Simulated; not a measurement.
# Screening in KMgH3 (Pm-3m)

Wanted: ε∞ of KMgH3 (Pm-3m) from perturbation theory, a sum over states and the RPA step of G0W0, with cost.

Main program and level: unnamed code; linear response on PBE, plane waves, PAW.

Most raw output is cut from this account.

## Step 1: The structure

Symmetry: Pm-3m, No. 221, cubic system. The conventional cell has a = 4.025 Å, b = 4.025 Å, c = 4.025 Å, α = 90.00°, β = 90.00°, γ = 90.00°. Nearest to K lie 12 H at 2.85 Å. Mg has 6 H at 2.01 Å nearest. H has 2 Mg at 2.01 Å and 8 H at 2.85 Å and 4 K at 2.85 Å nearest. Farther neighbours are not listed.

The cell and positions come from the Crystallography Open Database and are kept as given unless a step says otherwise. The default PAW set here is soft_2. Its files were made with PBE.

## Step 2: Response to a homogeneous field

ε∞ sets how strongly the crystal screens. Perturbation theory gives it with local fields and without a sum over empty bands.

This step: dielectric response by perturbation theory, PBE, plane waves, PAW.

Input file input.yaml:

```yaml
crystal:
  lattice:
    - [4.025, 0.0, 0.0]
    - [0.0, 4.025, 0.0]
    - [0.0, 0.0, 4.025]
  atoms:
    - { symbol: K, position: [0.0, 0.0, 0.0] }
    - { symbol: Mg, position: [0.5, 0.5, 0.5] }
    - { symbol: H, position: [0.0, 0.5, 0.5] }
    - { symbol: H, position: [0.5, 0.0, 0.5] }
    - { symbol: H, position: [0.5, 0.5, 0.0] }
kpoints:
  mp_grid: { grid: [6, 6, 6] }
hamiltonian:
  xc: pbe
scf:
  occupations: { method: fixed }
dielectric: {}
```

Started as:

```sh
$ dft run input.yaml --threads 3 --pin off --max-ram 64512MiB --backend cuda --events-out ev --progress --plain --runs-dir out --devices 1 --max-vram 24GiB  # rebuilt from the run's record
```

It took 6.4 s on 1 × NVIDIA H100 80GB HBM3 (shared by 3 runs) with 3 threads of AMD EPYC 7R13 (Zen 3), shared host; peak memory 1.1 GiB; 9.6 s of CPU time.

This step gave:

```
stated error of ε∞ : 0.0088
```

One over ε∞ averages 0.28, near the quarter of exact exchange in PBE0.

High-frequency dielectric tensor:

```
3.55 0.00 0.00
0.00 3.55 0.00
0.00 0.00 3.55
```

Born effective charge (e), principal values of the symmetric part by kind of site:

| atom | atoms with these values | low | middle | high | mean |
| --- | --- | --- | --- | --- | --- |
| K1 | 1 | 1.00 | 1.00 | 1.00 | 1.00 |
| Mg2 | 1 | 1.91 | 1.91 | 1.91 | 1.91 |
| H3 | 3 | -1.27 | -0.82 | -0.82 | -0.97 |

In full for Mg2:

```
1.91 0.00 0.00
0.00 1.91 0.00
0.00 0.00 1.91
```

## Step 3: Independent-particle spectrum

The independent-particle spectrum shows where the oscillator strength lies, before excitons and local fields.

This step: independent-particle optics on PBE, plane waves, PAW.

input.yaml, as its differences from that of step 2:

```diff
@@ -17,2 +17,4 @@
   occupations: { method: fixed }
-dielectric: {}
+  n_extra_bands: 44
+output:
+  optics: { e_range: [0, 25], de: 0.1, sigma: 0.2 }
```

Wall time 6.5 s (1 × NVIDIA H100 80GB HBM3 (shared by 3 runs) with 3 threads); peak memory 1.2 GiB.

Numbers from this step:

```yaml
eps_infinity_without_local_fields_xx_yy_zz: 3.636, 3.636, 3.636
electrons_in_the_f_sum_xx_yy_zz: 13.48, 13.48, 13.48
bands_in_the_explicit_sum_the_static_value_is_completed_to_all_bands: 55
```

The sum gives ε∞ = 3.64 without local fields.

The ε₂, xx=yy=zz has structure finer than the step of the table below, so its rows give means over 1 eV, whole bins alone (the curve runs from 0 to 25 eV). Peaks (eV: height): 5.6: 11.3, 22.9: 2.02.

Independent particles, no local fields, Gaussian width 0.2 eV. ε₂, xx=yy=zz against photon energy; means over each step:

```csv
photon energy (eV),"ε₂, xx=yy=zz"
3,0
4,0.0219
5,4.00
6,8.46
7,4.33
8,3.01
9,1.57
10,0.877
11,0.850
12,0.779
13,0.488
14,0.296
15,0.221
16,0.298
17,0.601
18,0.890
19,1.00
20,0.637
21,0.938
22,1.19
23,1.68
24,0.363
```

The loss function, xx=yy=zz has structure finer than the step of the table below, so its rows give means over 1 eV, whole bins alone (the curve runs from 0 to 25 eV). Peaks (eV: height): 12.9: 1.75, 19.8: 0.861, 24.0: 3.14.

Independent particles, no local fields, Gaussian width 0.2 eV. The loss function, xx=yy=zz by photon energy; means over each step:

| photon energy (eV) | loss function, xx=yy=zz |
| --- | --- |
| 3 | 0 |
| 4 | 4.8e-4 |
| 5 | 0.0276 |
| 6 | 0.118 |
| 7 | 0.231 |
| 8 | 0.309 |
| 9 | 0.515 |
| 10 | 1.09 |
| 11 | 1.05 |
| 12 | 1.08 |
| 13 | 1.31 |
| 14 | 0.737 |
| 15 | 0.271 |
| 16 | 0.191 |
| 17 | 0.311 |
| 18 | 0.345 |
| 19 | 0.540 |
| 20 | 0.586 |
| 21 | 0.411 |
| 22 | 0.509 |
| 23 | 0.504 |
| 24 | 2.32 |

## Step 4: RPA screening from the G0W0 run

G0W0 replaces the xc potential by the self-energy, built once from these orbitals. Only a window of levels is corrected, while the sums run over the empty bands that the input names.

This step: G0W0 on PBE, plane waves, PAW.

input.yaml, the sections that differ from step 3:

```yaml
kpoints:
  mp_grid: { grid: [4, 4, 4] }
scf:
  occupations: { method: fixed }
gw:
  n_empty_bands: 418
  ecut_chi: 200.0
  qp_bands: [v2, c2]
  qp_kpoints: band_edges
  screening: { model: contour_deformation }
# crystal, hamiltonian: as in step 3
# output: removed
```

Wall time 7.5 s (1 × NVIDIA H100 80GB HBM3 (shared by 3 runs) with 3 threads); peak memory 1.4 GiB.

Numbers from this step:

```
bands summed                                 : 429
RPA ε∞ on this mesh (eigenvalues)            : 3.270, 3.270, 3.270
plane waves in the screening matrix          : 437
G0W0 gap on the mesh                         : 4.582 eV
k of the valence top                         : 0, 0, -0.5
k of the conduction bottom                   : -0.5, -0.5, -0.5
starting gap on the mesh                     : 2.451 eV
least direct G0W0 gap on the computed points : 6.678 eV
```

The gap on the mesh goes from 2.45 eV to 4.58 eV, a correction of +2.13 eV. Between the two edge states, bare exchange in place of the xc potential would open the gap by 7.39 eV, and correlation takes back 5.26 eV.

Mean over the mesh in bins of 0.25 1/Å. Static inverse dielectric function, diagonal against length of q+G:

length of q+G (Å⁻¹), static inverse dielectric function, diagonal and a bar from the least value:
```
     0.50      0.357 
     0.82      0.423 ###
     1.01      0.472 #####
     1.24      0.527 ########
     1.51      0.589 ###########
     1.74      0.635 #############
     2.02      0.690 ################
     2.26      0.733 ##################
     2.52      0.776 ####################
     2.79      0.820 ######################
     3.01      0.852 #######################
     3.25      0.879 #########################
     3.52      0.903 ##########################
     3.76      0.920 ###########################
     4.00      0.933 ###########################
     4.25      0.944 ############################
     4.50      0.953 ############################
     4.76      0.960 ############################
     5.01      0.966 #############################
     5.25      0.971 #############################
     5.51      0.975 #############################
     5.75      0.979 #############################
     6.00      0.982 #############################
     6.26      0.985 ##############################
     6.49      0.987 ##############################
     6.75      0.989 ##############################
     7.01      0.991 ##############################
     7.19      0.993 ##############################
```

## Step 5: The values together

Times are wall times on 1 × NVIDIA H100 80GB HBM3 (shared by 3 runs) with 3 threads of AMD EPYC 7R13 (Zen 3), shared host, good to a factor of about two.

| method | mesh | ε∞, low | middle | high | mean | time |
| --- | --- | --- | --- | --- | --- | --- |
| perturbation theory (local fields and xc kernel) | 6×6×6 (response on 216 points) | 3.55 | 3.55 | 3.55 | 3.55 | 6.4 s |
| sum over states (no local fields) | 6×6×6 | 3.64 | 3.64 | 3.64 | 3.64 | 6.5 s |
| RPA with local fields, on the GW mesh | 4×4×4 | 3.27 | 3.27 | 3.27 | 3.27 | 7.5 s |

## Step 6: Summary of results

```json
{
  "perturbation theory (local fields and xc kernel)": "3.55, 3.55, 3.55",
  "sum over states (no local fields)": "3.64, 3.64, 3.64",
  "RPA with local fields, on the GW mesh": "3.27, 3.27, 3.27"
}
```

What this shows: Mean Born effective charge: K1 1.00, Mg2 1.91, H3 -0.97 e. The most distinct maxima of the ε₂, xx=yy=zz lie at 5.6 and 22.9 eV, the highest at 5.6 eV. The most distinct maxima of the loss function, xx=yy=zz lie at 12.9, 19.8 and 24.0 eV, the highest at 24 eV. The sum without local fields gives 3.64 in the mean against 3.55 by perturbation theory; local fields lower ε∞ and the xc kernel gives part of it back, though the sum also carries the error of its own mesh. The RPA values on the 4×4×4 mesh average 0.92 times those of perturbation theory (means 3.27 and 3.55). Without the xc kernel RPA should lie a little lower, as the mean does. PBE usually puts the gap too low, which tends to raise ε∞. Ions are clamped, so the lattice part of the static constant is not in these numbers.

[Paths, hosts, dates, memory and timing lines, banners, echoed tables and standing remarks are left out of the program output.]

[Logs are printed without paths, hosts, clocks, repeated set-up lines and the standing remarks that a program may print on its own settings, such as how far it seeks lower states.]

[Runs of the session that timed out or met a known fault of the program may be left out.]

[Cells called generated may have been cut or substituted from an entry of the Crystallography Open Database or the Materials Project.]

[Hosts, paths, dates, database ids (printed as entryN), source tags and the programs' standing remarks are cut or masked in the printed files.]
